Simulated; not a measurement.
**Lattice dynamics of CeC2 (I4/mmm)**

Task: relax CeC2 (I4/mmm), then find its harmonic phonons.

Calculated with an electronic-structure code; DFT PBEsol, scalar-relativistic, plane waves, PAW.

### 1. Set-up

Symmetry: I4/mmm, No. 139, tetragonal system. The conventional cell has a = 3.875 Å, b = 3.875 Å, c = 6.477 Å, α = 90.00°, β = 90.00°, γ = 90.00°. Nearest to Ce lie 10 C at 2.60 to 2.81 Å. Nearest to C lie 1 C at 1.28 Å and 5 Ce at 2.60 to 2.81 Å. Farther neighbours are not listed.

Coordinates:

```cif
data_structure
_symmetry_space_group_name_H-M 'P 1'
_symmetry_Int_Tables_number 1
_cell_length_a 4.2421
_cell_length_b 4.2421
_cell_length_c 4.2421
_cell_angle_alpha 125.648
_cell_angle_beta 125.648
_cell_angle_gamma 80.468
_cell_volume 48.63
loop_
_atom_site_label
_atom_site_type_symbol
_atom_site_fract_x
_atom_site_fract_y
_atom_site_fract_z
_atom_site_occupancy
Ce1 Ce 0.00000 0.00000 0.00000 1
C2 C 0.40110 0.40110 0.00000 1
C3 C 0.59890 0.59890 0.00000 1
```

### 2. Rough relaxation

The start is far from rest, so a relaxation with loose tolerances brings it close first.

Contents of input.yaml:

```yaml
crystal:
  lattice:
    - [-1.9375, 1.9375, 3.2385]
    - [1.9375, -1.9375, 3.2385]
    - [1.9375, 1.9375, -3.2385]
  atoms:
    - { symbol: Ce, position: [0.0, 0.0, 0.0] }
    - { symbol: C, position: [0.4011, 0.4011, 0.0] }
    - { symbol: C, position: [0.5989, 0.5989, 0.0] }
kpoints:
  mp_grid: { grid: [8, 8, 8] }
hamiltonian:
  xc: pbesol
scf:
  occupations: { method: gaussian, width: 0.1 }
output:
  forces: true
  stress: true
  eigenvalues: true
relax:
  adjacent_minimum: "off"
  f_tol: 0.05
  max_steps: 80
  cell: { stress_tol: 0.5 }
```

Command:

```console
> dft run input.yaml --threads 8 --pin off --max-ram 14336MiB --backend cpu --events-out ev --progress --plain --runs-dir out
```

Numbers of over 12 decimals in the logs are rounded to 6 here.

Output:

```text
The last accepted step is kept in <dir> (removed where the run ends without a failure and the disk answers)
band count auto-derived: 20 (N_el = 20.0; filled up to band 10; 14 by the electrons, moments and atoms)
Engine: dft, aarch64-unknown-linux-gnu
Pseudopotentials: kind: paw
Pseudopotential: Ce, paw, valence charge 12, recommended cutoff 420 eV (normal), Ce.paw
[...]
F+E_penalty+E_count = -6978.59771183 eV   max|allowed force component| = 4.246e-3 eV/Å   (the final SCF, on the basis selected at the relaxed cell)
  cell:  # Å, volume = 43.0057 Å³
    - [-1.854566, 1.854566, 3.125948]
    - [1.854566, -1.854566, 3.125948]
    - [1.854566, 1.854566, -3.125948]
  atoms:
    - { symbol: Ce, position: [-3.403650482302288e-19, -3.4036504823022883e-19, 0] }
    - { symbol: C, position: [0.394993, 0.394993, 0] }
    - { symbol: C, position: [0.605007, 0.605007, 0] }
[key lines of the parts left out:]
SCF converged after 6 iterations
Free energy (F): -6978.597712 eV
Fermi energy:    12.544504 eV
P = ⅓ Tr σ = -0.1902 GPa (-1.902 kbar)
```

It took 3.1 s on 8 threads of Arm Neoverse V2, shared host; peak memory 0.43 GiB; 19 s of CPU time.

This run has no spin polarisation, although Ce can carry a moment.

Relaxation path:

| step | energy less that of the first step (eV) | largest force component (eV/Å) | pressure (GPa) | volume (Å³) |
| --- | --- | --- | --- | --- |
| 1 | 0.0000 | 1.7822 | -8.08 | 48.63 |
| 2 | -0.2219 | 0.8951 | 4.69 | 42.04 |
| 3 | -0.2410 | 0.2383 | -0.28 | 43.24 |
| 4 | -0.2424 | 0.0519 | 0.03 | 43.02 |
| 5 | -0.2424 | 0.0010 | 0.00 | 43.01 |
| 6* | -0.2377 | 0.0042 | -0.19 | 43.01 |

Relaxation steps marked * repeat the geometry before them on a plane-wave basis chosen anew for their cell, so energy and pressure can jump there.

The run keeps the 16 symmetry operations that it works with, so distortions that break them were not tested.

| conventional cell, symmetrised | before | after | change |
| --- | --- | --- | --- |
| a (Å) | 3.875 | 3.709 | -4.3 % |
| b (Å) | 3.875 | 3.709 | -4.3 % |
| c (Å) | 6.477 | 6.252 | -3.5 % |
| volume (Å³/atom) | 16.21 | 14.34 | -11.6 % |

The atoms that moved most (Å, as changes of fractional coordinates times the final cell):

| atom | dx | dy | dz | length |
| --- | --- | --- | --- | --- |
| C2 | 0.000 | 0.000 | -0.038 | 0.038 |
| C3 | 0.000 | 0.000 | 0.038 | 0.038 |

The relaxed structure:

```
Ce C
1.0
    -1.85457    1.85457    3.12595
     1.85457   -1.85457    3.12595
     1.85457    1.85457   -3.12595
Ce C
1 2
Direct
  0.00000 0.00000 0.00000
  0.39499 0.39499 0.00000
  0.60501 0.60501 0.00000
```

This step gave:

- pressure: -0.1902 GPa
- volume per atom: 14.34 Å³
- gap on the k-mesh: 0 eV

In this step the volume went from 16.21 to 14.34 Å³/atom.

### 3. Bringing the structure to rest

Harmonic phonons are second derivatives at a point where the forces vanish, and they are wanted at zero stress, so atoms and cell are relaxed first.

input.yaml, the sections that differ from step 2:

```yaml
crystal:
  lattice:
    - [-1.8545657682, 1.8545657682, 3.1259475425]
    - [1.8545657682, -1.8545657682, 3.1259475425]
    - [1.8545657682, 1.8545657682, -3.1259475425]
  atoms:
    - { symbol: Ce, position: [0.0, 0.0, 0.0] }
    - { symbol: C, position: [0.3949934109, 0.3949934109, 0.0] }
    - { symbol: C, position: [0.6050065891, 0.6050065891, 0.0] }
kpoints:
  mp_grid: { grid: [16, 16, 16] }
relax:
  adjacent_minimum: "off"
  f_tol: 0.005
  max_steps: 80
  cell: { stress_tol: 0.05 }
# hamiltonian, scf, output: as in step 2
```

Output:

```text
[...]
Crystal: 3 atoms, lattice volume = 43.006 Å³
Basis set: ecut = 420 eV, 831 PW (Γ), exchange–correlation on 60×60×60 points (8 copies of the dense FFT grid, shifted against one another)
Bands: 20, of which v1, the nominal top of the filled ones, is band 10 counted from 1 (9 counted from 0)
Symmetry: 16 space group operations
[...]
k-points: 349 of 4096
[...]
--- Relaxed structure (3 steps of the walk, 2 accepted, 1 SCFs on fresh bases) ---
[...]
cell:  # Å, volume = 42.9338 Å³
    - [-1.852956, 1.852956, 3.126146]
    - [1.852956, -1.852956, 3.126146]
    - [1.852956, 1.852956, -3.126146]
  atoms:
    - { symbol: Ce, position: [0, 0, 0] }
    - { symbol: C, position: [0.395017, 0.395017, 0] }
    - { symbol: C, position: [0.604983, 0.604983, 0] }
[key lines of the parts left out:]
SCF converged after 7 iterations
Free energy (F): -6978.596862 eV
Fermi energy:    12.569567 eV
P = ⅓ Tr σ = -0.0076 GPa (-0.076 kbar)
```

Wall time 7.8 s (8 threads); peak memory 0.63 GiB; 56 s of CPU time.

Little changed from the start: no atom moved by 0.005 Å and no cell edge by 0.1 %.

Numbers from this step:

- pressure: -0.007621 GPa
- volume per atom: 14.31 Å³

In this step the volume went from 14.34 to 14.31 Å³/atom.

### 4. Relaxing to small forces for the phonons

Phonons need a cell at rest on their own settings, so the relaxation is repeated with tight tolerances on forces and stress, using the mesh and the filling of the phonon run that follows.

Contents of input.yaml:

```yaml
crystal:
  lattice:
    - [-1.852955817, 1.852955817, 3.1261455818]
    - [1.852955817, -1.852955817, 3.1261455818]
    - [1.852955817, 1.852955817, -3.1261455818]
  atoms:
    - { symbol: Ce, position: [0.0, 0.0, 0.0] }
    - { symbol: C, position: [0.3950166938, 0.3950166938, 0.0] }
    - { symbol: C, position: [0.6049833062, 0.6049833062, 0.0] }
kpoints:
  mp_grid: { grid: [16, 16, 16] }
hamiltonian:
  xc: pbesol
scf:
  occupations: { method: methfessel_paxton, width: 0.2 }
output:
  forces: true
  stress: true
  eigenvalues: true
  write_density: true
  write_potential: true
  elf: true
  volumetric_format: npy
relax:
  adjacent_minimum: "off"
  f_tol: 0.001
  max_steps: 60
  cell: { stress_tol: 0.01 }
```

Output:

```text
[...]
Crystal: 3 atoms, lattice volume = 42.934 Å³
Basis set: ecut = 420 eV, 831 PW (Γ), exchange–correlation on 60×60×60 points (8 copies of the dense FFT grid, shifted against one another)
Bands: 20, of which v1, the nominal top of the filled ones, is band 10 counted from 1 (9 counted from 0)
Symmetry: 16 space group operations
[...]
k-points: 349 of 4096
[...]
--- Relaxed structure (6 steps of the walk, 5 accepted, 2 SCFs on fresh bases) ---
[...]
cell:  # Å, volume = 42.8119 Å³
    - [-1.851144, 1.851144, 3.123372]
    - [1.851144, -1.851144, 3.123372]
    - [1.851144, 1.851144, -3.123372]
  atoms:
    - { symbol: Ce, position: [0, 0, 0] }
    - { symbol: C, position: [0.394886, 0.394886, 0] }
    - { symbol: C, position: [0.605114, 0.605114, 0] }
[key lines of the parts left out:]
SCF converged after 4 iterations
Free energy (F): -6978.583011 eV
Fermi energy:    12.605800 eV
P = ⅓ Tr σ = -0.0001 GPa (-0.001 kbar)
```

Wall time 16 s (8 threads); peak memory 0.61 GiB.

Little changed from the start: no atom moved by 0.005 Å and no cell edge by 0.1 %.

This step gave:

| Quantity | Value |
| --- | --- |
| pressure | -9.38e-5 GPa |
| volume per atom | 14.27 Å³ |

Valence density in the ac plane of the conventional cell at fractional y = 0.000, with atoms of Ce and C within 0.2 Å of it. It is the smooth field of the valence electrons, not physical close to the nuclei.

Values in e/Å³, 23 rows by 14 columns, each cell a mean:
```
-1.5  0.9  2.4  1.4  0.5  0.2  0.1  0.1  0.1  0.3  0.8  1.8  2.1  0.0
 1.9  2.3  1.9  1.0  0.4  0.1  0.1  0.1  0.1  0.2  0.5  1.3  2.2  2.1
 1.9  1.7  1.1  0.5  0.2  0.1  0.1  0.1  0.1  0.1  0.3  0.7  1.3  1.8
 0.8  0.7  0.4  0.2  0.1  0.1  0.1  0.1  0.1  0.1  0.2  0.3  0.5  0.7
 0.5  0.4  0.3  0.2  0.1  0.1  0.1  0.1  0.1  0.1  0.1  0.2  0.3  0.4
 0.6  0.5  0.3  0.2  0.1  0.1  0.1  0.1  0.1  0.1  0.1  0.2  0.4  0.6
 1.2  1.0  0.6  0.3  0.2  0.1  0.1  0.1  0.1  0.1  0.2  0.4  0.7  1.1
 1.8  1.5  0.9  0.4  0.2  0.1  0.1  0.1  0.1  0.1  0.3  0.6  1.1  1.6
 1.8  1.6  1.0  0.5  0.2  0.1  0.1  0.1  0.1  0.2  0.3  0.7  1.3  1.7
 2.0  1.7  1.0  0.5  0.3  0.1  0.1  0.1  0.1  0.2  0.3  0.7  1.3  1.8
 2.3  1.8  1.0  0.5  0.2  0.1  0.1  0.1  0.1  0.2  0.3  0.6  1.3  2.0
 2.4  1.8  1.0  0.5  0.2  0.1  0.1  0.1  0.1  0.2  0.3  0.6  1.3  2.0
 2.2  1.7  1.0  0.5  0.2  0.1  0.1  0.1  0.1  0.2  0.3  0.7  1.3  1.9
 1.8  1.6  1.0  0.5  0.2  0.1  0.1  0.1  0.1  0.2  0.3  0.7  1.3  1.7
 1.9  1.6  1.0  0.5  0.2  0.1  0.1  0.1  0.1  0.2  0.3  0.6  1.2  1.7
 1.5  1.2  0.7  0.4  0.2  0.1  0.1  0.1  0.1  0.1  0.2  0.5  0.9  1.3
 0.8  0.7  0.4  0.2  0.1  0.1  0.1  0.1  0.1  0.1  0.2  0.3  0.5  0.7
 0.5  0.4  0.3  0.2  0.1  0.1  0.1  0.1  0.1  0.1  0.1  0.2  0.3  0.4
 0.6  0.5  0.3  0.2  0.1  0.1  0.1  0.1  0.1  0.1  0.1  0.2  0.4  0.6
 1.4  1.2  0.7  0.4  0.2  0.1  0.1  0.1  0.1  0.1  0.2  0.5  0.9  1.3
 2.3  2.3  1.6  0.8  0.3  0.1  0.1  0.1  0.1  0.2  0.4  1.1  1.9  2.3
 0.0  1.6  2.3  1.3  0.5  0.2  0.1  0.1  0.1  0.2  0.7  1.7  2.3  1.0
-3.6 -0.2  2.3  1.5  0.6  0.2  0.1  0.1  0.1  0.3  0.8  2.0  1.8 -1.5
```
Columns run along a (3.7 Å), rows up along c (6.2 Å), edges of the conventional cell, whose origin can differ from the input's. Atoms in or near the plane, at fractional coordinates: Ce at (0.00, 0.00), C at (0.00, 0.39), C at (0.00, 0.61).

ELF in the ac plane of the conventional cell at fractional y = 0.000, with atoms of Ce and C within 0.2 Å of it. It is the smooth field of the valence electrons, not physical close to the nuclei.

Values, 23 rows by 14 columns, each cell a mean:
```
0.25 0.56 0.85 0.82 0.51 0.15 0.06 0.05 0.07 0.25 0.66 0.87 0.79 0.43
0.69 0.80 0.86 0.74 0.40 0.12 0.07 0.07 0.07 0.18 0.53 0.82 0.86 0.76
0.83 0.81 0.72 0.50 0.23 0.09 0.08 0.09 0.08 0.11 0.31 0.60 0.77 0.82
0.54 0.48 0.35 0.21 0.11 0.08 0.10 0.11 0.09 0.08 0.12 0.24 0.41 0.51
0.40 0.35 0.27 0.18 0.12 0.11 0.12 0.12 0.11 0.11 0.14 0.21 0.30 0.37
0.69 0.66 0.56 0.42 0.26 0.16 0.13 0.13 0.14 0.20 0.32 0.47 0.60 0.67
0.88 0.87 0.83 0.70 0.48 0.25 0.15 0.13 0.18 0.33 0.56 0.76 0.85 0.87
0.64 0.73 0.81 0.76 0.57 0.29 0.15 0.12 0.19 0.40 0.65 0.79 0.79 0.69
0.17 0.39 0.69 0.72 0.56 0.29 0.13 0.10 0.17 0.39 0.63 0.73 0.59 0.30
0.28 0.44 0.65 0.65 0.49 0.23 0.10 0.07 0.13 0.32 0.56 0.68 0.60 0.38
0.74 0.75 0.73 0.63 0.42 0.19 0.08 0.06 0.10 0.27 0.51 0.68 0.75 0.75
0.84 0.82 0.76 0.62 0.41 0.18 0.08 0.05 0.10 0.26 0.49 0.68 0.79 0.84
0.45 0.56 0.69 0.64 0.46 0.21 0.09 0.07 0.12 0.30 0.54 0.67 0.65 0.51
0.13 0.35 0.65 0.69 0.53 0.26 0.12 0.09 0.15 0.37 0.60 0.70 0.56 0.25
0.44 0.59 0.76 0.75 0.58 0.30 0.15 0.11 0.18 0.40 0.66 0.78 0.72 0.53
0.83 0.85 0.84 0.74 0.52 0.28 0.16 0.13 0.18 0.36 0.61 0.79 0.85 0.84
0.82 0.79 0.71 0.56 0.37 0.21 0.15 0.13 0.15 0.25 0.43 0.62 0.75 0.81
0.48 0.43 0.34 0.24 0.16 0.13 0.12 0.13 0.12 0.13 0.18 0.27 0.38 0.45
0.43 0.38 0.27 0.16 0.10 0.09 0.11 0.12 0.10 0.09 0.12 0.20 0.31 0.40
0.75 0.70 0.56 0.35 0.15 0.08 0.09 0.10 0.09 0.10 0.22 0.44 0.63 0.72
0.81 0.85 0.85 0.68 0.33 0.10 0.07 0.08 0.08 0.17 0.46 0.76 0.85 0.83
0.42 0.67 0.87 0.81 0.48 0.13 0.06 0.06 0.07 0.23 0.62 0.86 0.82 0.56
0.06 0.40 0.84 0.84 0.54 0.15 0.06 0.05 0.07 0.27 0.68 0.87 0.72 0.23
```
Columns run along a (3.7 Å), rows up along c (6.2 Å), edges of the conventional cell, whose origin can differ from the input's. Atoms in or near the plane, at fractional coordinates: Ce at (0.00, 0.00), C at (0.00, 0.39), C at (0.00, 0.61).

Electrostatic potential energy in the ac plane of the conventional cell at fractional y = 0.000, with atoms of Ce and C within 0.2 Å of it. With pseudopotentials it is smooth inside the atoms' cores, unlike the true potential.

Ten even steps from '_' (-59 eV) to '@' (16 eV), each cell a mean:
```
__..--++##@@@@@@@@%%**==::__
::::==**%%@@@@@@@@%%##++--::
====**##%%@@@@@@@@@@%%##++==
####%%%%@@@@@@@@@@@@@@%%%%##
%%%%@@@@@@@@@@@@@@@@@@@@@@%%
@@@@@@@@@@@@@@@@@@@@@@@@@@@@
**##@@@@@@@@@@@@@@@@@@@@%%##
::==##@@@@@@@@@@@@@@@@@@**--
__..**%%@@@@@@@@@@@@@@%%==__
__::**@@@@@@@@@@@@@@@@%%==..
--++%%@@@@@@@@@@@@@@@@@@##==
==**%%@@@@@@@@@@@@@@@@@@##++
..--##@@@@@@@@@@@@@@@@%%++::
__..**%%@@@@@@@@@@@@@@%%==__
__::**@@@@@@@@@@@@@@@@%%++..
++**%%@@@@@@@@@@@@@@@@@@##++
%%%%@@@@@@@@@@@@@@@@@@@@@@%%
@@@@@@@@@@@@@@@@@@@@@@@@@@@@
##%%%%@@@@@@@@@@@@@@@@@@%%%%
++**##%%@@@@@@@@@@@@%%%%**++
::--++**%%@@@@@@@@@@%%**==--
__..--++##@@@@@@@@%%##++::..
____::++##%%@@@@@@%%**==..__
```
Columns run along a (3.7 Å; values clipped at the 3rd and 97th percentile), rows up along c (6.2 Å), edges of the conventional cell, whose origin can differ from the input's. Atoms in or near the plane, at fractional coordinates: Ce at (0.00, 0.00), C at (0.00, 0.39), C at (0.00, 0.61).

The largest force component left is 0.0062 meV/Å and the pressure is 0.000 GPa, within the tolerances set. The cell now holds 14.27 Å³/atom.

### 5. Zone-centre response

The zone centre comes first: it holds the modes that light can see, as far as symmetry allows. No field response is asked, since the mesh shows no gap.

input.yaml, the sections that differ from step 4:

```yaml
crystal:
  lattice:
    - [-1.8511439244, 1.8511439244, 3.1233716128]
    - [1.8511439244, -1.8511439244, 3.1233716128]
    - [1.8511439244, 1.8511439244, -3.1233716128]
  atoms:
    - { symbol: Ce, position: [0.0, 0.0, 0.0] }
    - { symbol: C, position: [0.3948862179, 0.3948862179, 0.0] }
    - { symbol: C, position: [0.6051137821, 0.6051137821, 0.0] }
output:
  eigenvalues: true
phonons:
  method: dfpt
# kpoints, hamiltonian, scf: as in step 4
# relax: removed
```

Output:

```text
[...]
zone centre: on kpoints.mp_grid the ground state, and the responses unless they are solved on pairs of k-points, stand on 621 of the mesh's 4096 k-points, reduced under 4 symmetry operations, with k and −k counted as one. Each operation leaves every solved displacement unchanged or reverses it
[...]
Crystal: 3 atoms, lattice volume = 42.812 Å³
Basis set: ecut = 420 eV, 831 PW (Γ), exchange–correlation on 60×60×60 points (8 copies of the dense FFT grid, shifted against one another)
Bands: 20, of which v1, the nominal top of the filled ones, is band 10 counted from 1 (9 counted from 0)
Symmetry: 16 space group operations
k-points: 621 of 4096 (irreducible under 4 space group operations, time reversal used)
[...]
SCF iter   1: F=—  HF=-6983.381153 eV  |F-HF|=—  |Δ(HF+E_count)|=         —  Δρ=2.18e-1  dr2=1.64e1  ethr=3.10e-3  ⟨swp⟩=5.1  Hψ=52526  notcnv=0
[...]
SCF iter  14: F=-6978.583011 eV  HF=-6978.583011 eV  |F-HF|=9.09e-13  |Δ(HF+E_count)|=  3.64e-12  S|Δr|=    0.00e0  Δρ=4.54e-8  dr2=4.49e-13  ethr=1.00e-12  ⟨swp⟩=7.2  Hψ=52084  notcnv=0
SCF 1 converged in 14 iterations: F = -6978.583011 eV  dr2 = 4.49e-13
[...]
DFPT response loops at Γ: preconditioner auto → Kerker (q_TF=auto, 2.403 Å⁻¹) (partly filled bands, converged f_vac=0.003); β = 1.00, the filter's whole step (`scf.mixing.beta` (0.50) is not read by the response loops under this deck's `scf.mixing.preconditioner`; to damp them name `kerker` or `kerker_dos`, under which they read `scf.mixing.beta`, and type it under 1.00, their step now; both keys bind the ground state too); Broyden in place of MSR1
SCF converged after 14 iterations
[...]
Free energy (F): -6978.583011 eV
[...]
Internal energy: -6978.603533 eV  (E = F + TS)
E sigma→0 (E₀):  -6978.588142 eV
Entropy (-TS):   0.020522 eV (6.841 meV/atom)
Fermi energy:    12.605800 eV
[...]
--- Band table (eV; the first three rows and the last of 621) ---
  k-point 0: bands = [... 6 lower, 7.8532, 9.6105, 9.6105, 12.2476, 12.2476, 12.8447, 13.1170, 13.2995, ... 6 higher]
  k-point 1: bands = [... 6 lower, 7.8066, 9.3317, 9.5941, 12.0368, 12.3760, 12.9530, 13.0217, 13.3212, ... 6 higher]
  k-point 2: bands = [... 6 lower, 7.7039, 8.7715, 9.5685, 11.6168, 12.6345, 12.9482, 13.0986, 13.2438, ... 6 higher]
  k-point 620: bands = [... 6 lower, 9.4446, 9.4446, 10.1542, 11.7072, 13.1511, 13.1657, 13.2045, 13.2400, ... 6 higher]
--- Phonons (Γ-DFPT): 4 representative perturbations + reference, on 621 of 4096 k-points (Σ response iterations 19) ---
  k mesh reduced under 4 symmetry operations, with k and −k counted as one. Each operation leaves every solved displacement unchanged or reverses it
  ASR residual: 2.357e-4 → 0.000e0 eV/Å²; symmetrization residual: 6.619e-6 eV/Å²
  ASR residual per site (eV/Å²): 2.36e-4 1.36e-5 1.36e-5
  Γ frequencies (cm⁻¹): 0.00 0.00 0.00 334.34 334.34 337.77 337.77 391.73 1532.49
  non-analytic LO–TO correction: not included (Born effective charges unavailable; polar crystals: no LO–TO splitting at Γ)
```

The job ended after 44 s (8 threads; peak memory 1.8 GiB; 5.1 min of CPU time).

In the SCF lines HF is the Harris–Foulkes energy and dr2 the Hartree energy of the density residual, in eV; the loop may stop once dr2 is under the threshold and the program's other checks hold. Hψ counts applications of the Hamiltonian.

This step gave:

* sum-rule residual before enforcement: 2.36e-4 eV/Å²
* point group: 4/mmm
* highest optical mode at the zone centre (no LO-TO term): 1532 cm⁻¹
* lowest optical zone-centre mode: 334.3 cm⁻¹

Patterns of degenerate modes are one choice out of their space. Modes at Γ, with each element's share of the kinetic energy:

| mode | frequency (cm⁻¹) | symmetry | Ce % | C % |
| --- | --- | --- | --- | --- |
| 1 | 0.0 | acoustic | 85 | 15 |
| 2 | 0.0 | acoustic | 85 | 15 |
| 3 | 0.0 | acoustic | 85 | 15 |
| 4 | 334.3 | Eg | 0 | 100 |
| 5 | 334.3 | Eg | 0 | 100 |
| 6 | 337.8 | Eu | 15 | 85 |
| 7 | 337.8 | Eu | 15 | 85 |
| 8 | 391.7 | A2u | 15 | 85 |
| 9 | 1532.5 | A1g | 0 | 100 |

Displacements in mode 4 (334.3 cm⁻¹), the largest set to 1:
```
Ce1  0.00  0.00  0.00
C2   0.13  1.00  0.00
C3  -0.13 -1.00  0.00
```

Displacements in mode 9 (1532.5 cm⁻¹), the largest set to 1:
```
Ce1  0.00  0.00  0.00
C2   0.00  0.00  1.00
C3   0.00  0.00 -1.00
```

Before it was imposed, the acoustic sum rule was missed by 2.4e-4 eV/Å². Small misses are needed for a sound result but don't prove that mesh and cutoff are converged. The lowest optical mode is real, 334 cm⁻¹.

(Continued in part 2 of 2.)

[Logs are printed without paths, hosts, clocks, repeated set-up lines and the standing remarks that a program may print on its own settings, such as how far it seeks lower states.]

[Hosts, paths, dates, database ids (printed as entryN), source tags and the programs' standing remarks are cut or masked in the printed files.]
